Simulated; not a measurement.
# GaAs (F-43m): the host for defect calculations, part 2 of 2

Aim: the runs on the perfect crystal GaAs (F-43m) that a defect calculation needs first.

Plane-wave PAW DFT, PBEsol; relaxation of the host's cell and atoms; PAW set soft_1 (the session's first sound run).

So far. Step 3 (Dielectric tensors of the host): The electronic dielectric tensor is isotropic, 14.26. The static dielectric tensor is isotropic, 16.21.

### Step 5. Defect free supercell at the zone centre

Level of this step: plane-wave PAW DFT, PBEsol; single point of the defect-free host, a test of the k-point sampling; PAW set soft_1.

The supercell is run at the zone centre, to see how far that sampling misses the dense mesh.

System of this step: GaAs (F-43m). The cell holds 64 atoms: 32 Ga and 32 As. Cell: a = 11.320 Å, b = 11.320 Å, c = 11.320 Å, α = 90.0°, β = 90.0°, γ = 90.0°.

The input, pristine.sampling_gamma/input.yaml:

```yaml
crystal:
  lattice:
    - [11.32, 0.0, 0.0]
    - [0.0, 0.0, -11.32]
    - [0.0, 11.32, 0.0]
  atoms:
    - { symbol: Ga, position: [0.0, 0.0, 0.0] }
    - { symbol: Ga, position: [0.0, 0.25, 0.25] }
    - { symbol: Ga, position: [0.25, 0.0, 0.25] }
    - { symbol: Ga, position: [0.25, 0.25, 0.0] }
    - { symbol: As, position: [0.125, 0.125, 0.375] }
    - { symbol: As, position: [0.125, 0.375, 0.125] }
    - { symbol: As, position: [0.375, 0.125, 0.125] }
    - { symbol: As, position: [0.375, 0.375, 0.375] }
    - { symbol: Ga, position: [0.0, 0.0, 0.5] }
    - { symbol: Ga, position: [0.0, 0.25, 0.75] }
    - { symbol: Ga, position: [0.25, 0.0, 0.75] }
    - { symbol: Ga, position: [0.25, 0.25, 0.5] }
    - { symbol: As, position: [0.125, 0.125, 0.875] }
    - { symbol: As, position: [0.125, 0.375, 0.625] }
    - { symbol: As, position: [0.375, 0.125, 0.625] }
    - { symbol: As, position: [0.375, 0.375, 0.875] }
    - { symbol: Ga, position: [0.0, 0.5, 0.0] }
    - { symbol: Ga, position: [0.0, 0.75, 0.25] }
    - { symbol: Ga, position: [0.25, 0.5, 0.25] }
    - { symbol: Ga, position: [0.25, 0.75, 0.0] }
    - { symbol: As, position: [0.125, 0.625, 0.375] }
    - { symbol: As, position: [0.125, 0.875, 0.125] }
    - { symbol: As, position: [0.375, 0.625, 0.125] }
    - { symbol: As, position: [0.375, 0.875, 0.375] }
    - { symbol: Ga, position: [0.0, 0.5, 0.5] }
    - { symbol: Ga, position: [0.0, 0.75, 0.75] }
    - { symbol: Ga, position: [0.25, 0.5, 0.75] }
    - { symbol: Ga, position: [0.25, 0.75, 0.5] }
    - { symbol: As, position: [0.125, 0.625, 0.875] }
    - { symbol: As, position: [0.125, 0.875, 0.625] }
    - { symbol: As, position: [0.375, 0.625, 0.625] }
    - { symbol: As, position: [0.375, 0.875, 0.875] }
    - { symbol: Ga, position: [0.5, 0.0, 0.0] }
    - { symbol: Ga, position: [0.5, 0.25, 0.25] }
    - { symbol: Ga, position: [0.75, 0.0, 0.25] }
    - { symbol: Ga, position: [0.75, 0.25, 0.0] }
    - { symbol: As, position: [0.625, 0.125, 0.375] }
    - { symbol: As, position: [0.625, 0.375, 0.125] }
    - { symbol: As, position: [0.875, 0.125, 0.125] }
    - { symbol: As, position: [0.875, 0.375, 0.375] }
    - { symbol: Ga, position: [0.5, 0.0, 0.5] }
    - { symbol: Ga, position: [0.5, 0.25, 0.75] }
    - { symbol: Ga, position: [0.75, 0.0, 0.75] }
    - { symbol: Ga, position: [0.75, 0.25, 0.5] }
    - { symbol: As, position: [0.625, 0.125, 0.875] }
    - { symbol: As, position: [0.625, 0.375, 0.625] }
    - { symbol: As, position: [0.875, 0.125, 0.625] }
    - { symbol: As, position: [0.875, 0.375, 0.875] }
    - { symbol: Ga, position: [0.5, 0.5, 0.0] }
    - { symbol: Ga, position: [0.5, 0.75, 0.25] }
    - { symbol: Ga, position: [0.75, 0.5, 0.25] }
    - { symbol: Ga, position: [0.75, 0.75, 0.0] }
    - { symbol: As, position: [0.625, 0.625, 0.375] }
    - { symbol: As, position: [0.625, 0.875, 0.125] }
    - { symbol: As, position: [0.875, 0.625, 0.125] }
    - { symbol: As, position: [0.875, 0.875, 0.375] }
    - { symbol: Ga, position: [0.5, 0.5, 0.5] }
    - { symbol: Ga, position: [0.5, 0.75, 0.75] }
    - { symbol: Ga, position: [0.75, 0.5, 0.75] }
    - { symbol: Ga, position: [0.75, 0.75, 0.5] }
    - { symbol: As, position: [0.625, 0.625, 0.875] }
    - { symbol: As, position: [0.625, 0.875, 0.625] }
    - { symbol: As, position: [0.875, 0.625, 0.625] }
    - { symbol: As, position: [0.875, 0.875, 0.875] }
basis:
  ecutwfc: 420
  xc_grid: 2
hamiltonian:
  xc: pbesol
  pseudopotentials: { kind: paw, paw: { folder: soft_1 }, xc_functional: pbe }
kpoints:
  mp_grid: { grid: [1, 1, 1] }
scf:
  occupations: { method: fermi_dirac, width: 0.01 }
  max_iter: 100
  lower_state_search: "off"
checkpoint:
  write: "../pristine.sampling_gamma.run"
  compress: false
  write_wavefunctions: false
  write_every: 100000
```

Run with:

```sh
$ dft run input.yaml --threads 32 --pin off --max-ram 84787MiB --backend cuda --events-out ev --progress --plain --runs-dir out --max-vram 78GiB
```

Numbers of over 12 decimals in the logs are rounded to 6 here.

The program printed:

```text
[...]
GPU FFT provider: cuFFT
GPU libraries: cuBLAS 13.8.1, cuFFT 12.4.0, cuSOLVER 12.3.2
[...]
Crystal: 64 atoms, lattice volume = 1450.572 Å³
Basis set: ecut = 420 eV, 28353 PW (Γ), exchange–correlation on 160×160×160 points (8 copies of the dense FFT grid, shifted against one another)
Bands: 512, of which v1, the nominal top of the filled ones, is band 448 counted from 1 (447 counted from 0)
Symmetry: 768 space group operations
[...]
k-points: 1
[...]
GPU buffer pool allocated for 512000 grid points (all kernels)
[...]
SCF iter   1: F=—  HF=-273817.276348 eV  |Δ(HF+E_count)|=         —  Δρ=4.50e-2  dr2=1.67e1  Hψ=1614
[...]
SCF iter  10: F=-273813.273010 eV  HF=-273813.273010 eV  |Δ(HF+E_count)|=   3.16e-7  Δρ=5.89e-7  dr2=6.97e-9  Hψ=1337
SCF 1 converged in 10 iterations: F = -273813.273010 eV  dr2 = 6.97e-9
[...]
SCF converged after 10 iterations
Free energy (F): -273813.273010 eV
[...]
Internal energy: -273813.273010 eV  (E = F + TS)
E sigma→0 (E₀):  -273813.273010 eV
Fermi energy:    8.007847 eV
[...]
```

The job ended after 2.2 s (1 × NVIDIA GB200 with 32 threads of Arm Neoverse V2, shared host; peak memory 1.1 GiB; 3.4 s of CPU time).

### Step 6. Defect free supercell at the quarter point

The supercell is run at one point off the zone centre, to see how far that sampling misses the dense mesh.

pristine.sampling_quarter/input.yaml, as its differences from pristine.sampling_gamma/input.yaml of step 5:

```diff
@@ -77,3 +77,3 @@
 kpoints:
-  mp_grid: { grid: [1, 1, 1] }
+  mp_grid: { grid: [1, 1, 1], shift: [0.25, 0.25, 0.25] }
 scf:
@@ -83,3 +83,3 @@
 checkpoint:
-  write: "../pristine.sampling_gamma.run"
+  write: "../pristine.sampling_quarter.run"
   compress: false
```

The program printed:

```text
[...]
GPU FFT provider: cuFFT
GPU libraries: cuBLAS 13.8.1, cuFFT 12.4.0, cuSOLVER 12.3.2
[...]
Crystal: 64 atoms, lattice volume = 1450.572 Å³
Basis set: ecut = 420 eV, 28353 PW (Γ), exchange–correlation on 160×160×160 points (8 copies of the dense FFT grid, shifted against one another)
Bands: 512, of which v1, the nominal top of the filled ones, is band 448 counted from 1 (447 counted from 0)
Symmetry: 192 space group operations
k-points: 1
[...]
GPU buffer pool allocated for 512000 grid points (all kernels)
[...]
SCF iter   1: F=—  HF=-273823.375423 eV  |Δ(HF+E_count)|=         —  Δρ=4.28e-2  dr2=1.49e1  Hψ=1716
[...]
SCF iter   9: F=-273819.729911 eV  HF=-273819.729911 eV  |Δ(HF+E_count)|=   2.43e-6  Δρ=1.50e-6  dr2=3.51e-8  Hψ=1700
SCF 1 converged in 9 iterations: F = -273819.729911 eV  dr2 = 3.51e-8
[...]
SCF converged after 9 iterations
Free energy (F): -273819.729911 eV
[...]
Internal energy: -273819.729911 eV  (E = F + TS)
E sigma→0 (E₀):  -273819.729911 eV
Fermi energy:    8.151486 eV
[...]
```

Run time: 1.7 s. Hardware: 1 × NVIDIA GB200 with 32 threads; peak memory 1.2 GiB; 3.5 s of CPU time.

### Step 7. Results

| Quantity | Value |
| --- | --- |
| primitive cell vectors, lengths | 4.002, 4.002, 4.002 Å |
| electronic dielectric constant | 14.26 |
| static dielectric constant | 16.21 |
| gap on the k-mesh of the response run (PBEsol) | 0.42 eV |
| energy an atom at the zone centre alone less that on the dense mesh | 0.102 eV |
| energy an atom at one point at (¼, ¼, ¼) less that on the dense mesh | 0.001 eV |

In words: The k-mesh can miss the band edges, so this gap is an upper bound at this level. All at zero temperature.

[Logs are printed without paths, hosts, clocks, repeated set-up lines and the standing remarks that a program may print on its own settings, such as how far it seeks lower states.]

[Hosts, paths, dates, database ids (printed as entryN), source tags and the programs' standing remarks are cut or masked in the printed files.]

[Runs of the host that timed out are not shown.]

[For some hosts the program warned that the k-mesh of the response run may be too coarse for force constants and the static dielectric constant; such warnings are not always shown.]

[The program warned that the k-mesh of a response run behind this text may be too coarse: force constants, and the static dielectric constant and all else formed from them, are not shown converged.]
